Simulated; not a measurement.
# WI2O2: what the settings do to the optical spectrum, part 2 of 2

How far do the settings move the optical read-outs of WI2O2?

DFT, PBE, plane-wave PAW, default files, scalar-relativistic, independent-particle optical response without local fields.

So far. Step 4 (Uniaxial strain, x +6.0 %): The strongest peak goes from 1.66 to 1.60 eV, at about the same cost. Step 5 (Functional r2SCAN): The strongest peak goes from 1.66 to 1.79 eV, at 1.8 times the base run's time.

### 7. Functional LDA

The cell stays as it is, so only the potential changes with the functional.

This step: DFT, LDA, plane-wave PAW, default files, scalar-relativistic, independent-particle optical response without local fields.

input.yaml

```yaml
crystal:
  lattice:
    - [3.8215308855, 0.0, 0.0]
    - [0.0, 3.8215889404, 0.0]
    - [0.0, 0.0, 20.44]
  atoms:
    - { symbol: W, position: [0.0, 0.0, 0.5] }
    - { symbol: I, position: [0.0, 0.0, 0.6330569368] }
    - { symbol: I, position: [0.0, 0.0, 0.3669430632] }
    - { symbol: O, position: [0.5, 0.0, 0.5] }
    - { symbol: O, position: [0.0, 0.5, 0.5] }
kpoints:
  mp_grid: { grid: [9, 9, 1] }
scf:
  occupations: { method: fermi_dirac, width: 0.1 }
hamiltonian:
  xc: lda
  pseudopotentials: { kind: paw }
output:
  optics:
    e_range: [0, 20]
    de: 0.05
    sigma: 0.05
    drude_damping: 0.05
    nscf_kmesh: { grid: [14, 14, 1] }
    bands: { spectra_wanted_up_to: 20 }
```

Launch:

```
$ dft run input.yaml --threads 4 --pin off --max-ram 8192MiB --backend cpu --events-out ev --progress --plain --runs-dir out
```

Numbers of over 12 decimals in the logs are rounded to 6 here.

Output:

```text
[...]
Crystal: 5 atoms, lattice volume = 298.512 Å³
Basis set: ecut = 420 eV, 5829 PW (Γ)
Bands: 36, of which v1, the nominal top of the filled ones, is band 30 counted from 1 (29 counted from 0)
[...]
k-points: 25 of 81
[...]
SCF 1 converged in 12 iterations: F = -25953.145475 eV  dr2 = 3.97e-13
[...]
SCF converged after 12 iterations
Free energy (F): -25953.145475 eV
[...]
Fermi energy:    -0.469483 eV
[...]
(head of the table of spectra)
# intraband_term = drude
# n_periodic_directions = 2
[...]
# eps1_interband_at_0_completed(xx yy zz) = 10.542053 10.540354 8.408031
# k_sum = mesh_cells
# eps2_relative_error = 0.0054
# drude_weight_relative_error = 0.0061
# eps1_interband_at_0_relative_error = 0.0118
# f_sum_interband_n_eff(xx yy zz) = 46.062090 46.062064 45.994911
# f_sum_interband_n_eff_momentum_only(xx yy zz) = 29.233378 29.233414 29.521703
# fermi_ev = -0.482069
# fermi_mp_grid = 14 14 1
# fermi_mp_shift = 0 0 0
# occupation_method = fermi_dirac
# smearing_width_ev = 1e-1
# drude_damping_ev = 5e-2
[...]
# drude_plasma_energy_ev(xx yy zz) = 1.390968 1.390792 0.000000
# f_sum_intraband_n_eff(xx yy zz) = 0.418872 0.418766 0.000000
# f_sum_n_eff(xx yy zz) = 46.480963 46.480830 45.994911 of n_electrons = 60.000000
```

Elapsed: 2.7 min, on 4 threads of Arm Neoverse V2, shared host; peak memory 2.5 GiB.

Read-outs, printed or worked out from the files:

| Quantity | Value |
| --- | --- |
| strongest absorbance peak | 1.630 eV |
| peak absorbance | 33.50 % |
| spectra valid up to | 29.11 eV |
| program's estimate of the k-sum error in Im epsilon | 0.54 % |
| electrons in the f-sum | 46.48 |

The absorbance of the free sheet has structure finer than the step of the table below, so its rows give means over 1 eV, whole bins alone (the curve runs from 0.3 to 20 eV). Peaks (eV: height): base run 1.6: 33.6, 5.5: 7.23, 8.0: 18.7, 10.0: 21.5, 12.9: 16.7; functional LDA 1.6: 32.9, 5.5: 7.97, 8.1: 17.4, 9.9: 21.1, 12.9: 16.3.

The runs together. The absorbance of the free sheet by photon energy; means over each step:

```
photon energy (eV)  base run (%)  functional LDA (%)
                 1         0.195               0.269
                 2          12.2                12.5
                 3          3.34                3.32
                 4          3.29                3.31
                 5          4.92                5.24
                 6          3.69                3.92
                 7          6.24                6.96
                 8          13.6                14.5
                 9          15.1                13.9
                10          16.6                16.9
                11          13.5                13.0
                12          11.2                11.1
                13          12.6                12.4
                14          8.52                8.22
                15          6.82                6.78
                16          5.97                6.13
                17          5.69                5.87
                18          5.11                4.96
                19          4.43                4.29
```

The strongest peak goes from 1.66 to 1.63 eV, at about the same cost.

### 8. Open boundary along the normal

Images of the sheet along the normal can still act on each other, so their distance or their coupling is changed.

This step: DFT, PBE, plane-wave PAW, default files, scalar-relativistic, independent-particle optical response without local fields.

Changes to input.yaml since step 7:

```diff
@@ -11,2 +11,3 @@
     - { symbol: O, position: [0.0, 0.5, 0.5] }
+  periodic: [true, true, false]
 kpoints:
@@ -16,3 +17,3 @@
 hamiltonian:
-  xc: lda
+  xc: pbe
   pseudopotentials: { kind: paw }
```

Output:

```text
[...]
Crystal: 5 atoms, lattice volume = 506.459 Å³
Basis set: ecut = 420 eV, 9915 PW (Γ)
Bands: 36, of which v1, the nominal top of the filled ones, is band 30 counted from 1 (29 counted from 0)
[...]
k-points: 25 of 81
[...]
SCF 1 converged in 13 iterations: F = -26546.845924 eV  dr2 = 5.11e-12
[...]
SCF converged after 13 iterations
Free energy (F): -26546.845924 eV
[...]
Fermi energy:    -5.226586 eV
[...]
(head of the table of spectra)
# intraband_term = drude
# n_periodic_directions = 2
[...]
# eps1_interband_at_0_completed(xx yy zz) = 6.041617 6.040575 5.265058
# k_sum = mesh_cells
# eps2_relative_error = 0.0048
# drude_weight_relative_error = 0.0070
# eps1_interband_at_0_relative_error = 0.0141
# f_sum_interband_n_eff(xx yy zz) = 47.227684 47.227730 47.040973
# f_sum_interband_n_eff_momentum_only(xx yy zz) = 29.391181 29.391220 29.710802
# fermi_ev = -5.244630
# fermi_mp_grid = 14 14 1
# fermi_mp_shift = 0 0 0
# occupation_method = fermi_dirac
# smearing_width_ev = 1e-1
# drude_damping_ev = 5e-2
[...]
# drude_plasma_energy_ev(xx yy zz) = 1.011193 1.011063 0.000000
# f_sum_intraband_n_eff(xx yy zz) = 0.375576 0.375480 0.000000
# f_sum_n_eff(xx yy zz) = 47.603260 47.603210 47.040973 of n_electrons = 60.000000
```

It took 7 min on 4 threads; peak memory 4.6 GiB.

Read-outs, printed or worked out from the files:

* strongest absorbance peak: 1.664 eV
* peak absorbance: 34.18 %
* bands summed: 199
* spectra valid up to: 30.27 eV
* program's estimate of the k-sum error in Im epsilon: 0.48 %
* electrons in the f-sum: 47.60

The absorbance of the free sheet has structure finer than the step of the table below, so its rows give means over 0.5 eV, whole bins alone (the curve runs from 0.3 to 20 eV). Peaks (eV: height): base run 1.65: 33.6, 5.50: 7.23, 8.00: 18.7, 10.00: 21.5, 12.90: 16.7; open boundary along the normal 1.65: 33.6, 5.50: 7.42, 10.00: 21.4, 12.90: 16.7.

The runs together. Absorbance of the free sheet against photon energy; means over each step:

```
photon energy (eV)  base run (%)  open boundary along the normal (%)
               1.0         0.165                               0.165
               1.5          10.5                                10.5
               2.0          12.1                                12.1
               2.5          3.47                                3.47
               3.0          3.50                                3.50
               3.5          3.09                                3.09
               4.0          3.35                                3.35
               4.5          3.71                                3.71
               5.0          4.76                                4.70
               5.5          5.42                                5.60
               6.0          3.30                                3.13
               6.5          3.73                                3.46
               7.0          6.31                                6.80
               7.5          8.43                                8.42
               8.0          15.1                                14.8
               8.5          15.4                                15.5
               9.0          15.1                                15.2
               9.5          14.8                                14.9
              10.0          18.3                                18.1
              10.5          15.3                                15.4
              11.0          13.4                                13.2
              11.5          11.3                                11.6
              12.0          11.3                                11.3
              12.5          11.3                                11.1
              13.0          13.9                                13.9
              13.5          10.4                                10.5
              14.0          8.40                                8.32
              14.5          7.34                                7.65
              15.0          7.41                                6.92
              15.5          5.36                                5.86
              16.0          6.24                                6.04
              16.5          5.93                                5.74
              17.0          5.58                                5.44
              17.5          5.74                                5.79
              18.0          5.06                                5.34
              18.5          4.53                                4.89
              19.0          4.50                                4.16
              19.5          4.23                                3.84
```

The strongest peak stays at 1.66 eV, at 2.4 times the base run's time.

### 9. Cost and result

Missteps, static runs and runs along another axis are left out of this table.

Times are for 4 threads of Arm Neoverse V2, shared host. The runs compared:

```
no.                             run  strongest absorbance peak (eV)     time  memory (GiB)
  1                        spectrum                           1.664  2.9 min           2.5
  2       uniaxial strain, x +6.0 %                           1.599  2.9 min           2.6
  3               functional r2SCAN                           1.792  5.2 min           3.5
  4                  functional LDA                           1.630  2.7 min           2.5
  5  open boundary along the normal                           1.664    7 min           4.6
```

### 10. Results

| Quantity | Value |
| --- | --- |
| strongest absorbance peak | 1.66 eV |
| peak absorbance | 34.2 % |

**Reading.** In the base run the highest peak of the absorbance, the carriers’ rise at the lowest energies apart, is 34.2 % of normally incident light, at 1.66 eV (E ∥ x, up to 20 eV). The carriers' damping of 0.05 eV is typed, not computed; it shapes the response at the lowest energies. The run has no spin polarisation; magnetic order or correlation, untested here, could change the spectrum. Spin-orbit coupling is left out although heavy atoms are present. In the base run the cell is 20.4 Å high, and the in-plane polarisability is (ε − 1) times that height over 4π; a run in another cell uses its own height. The Fermi-Dirac width of 0.1 eV acts as an electron temperature of 1200 K in the carriers' term.

[Logs are printed without paths, hosts, clocks, repeated set-up lines and the standing remarks that a program may print on its own settings, such as how far it seeks lower states.]

[Hosts, paths, dates, database ids (printed as entryN), source tags and the programs' standing remarks are cut or masked in the printed files.]
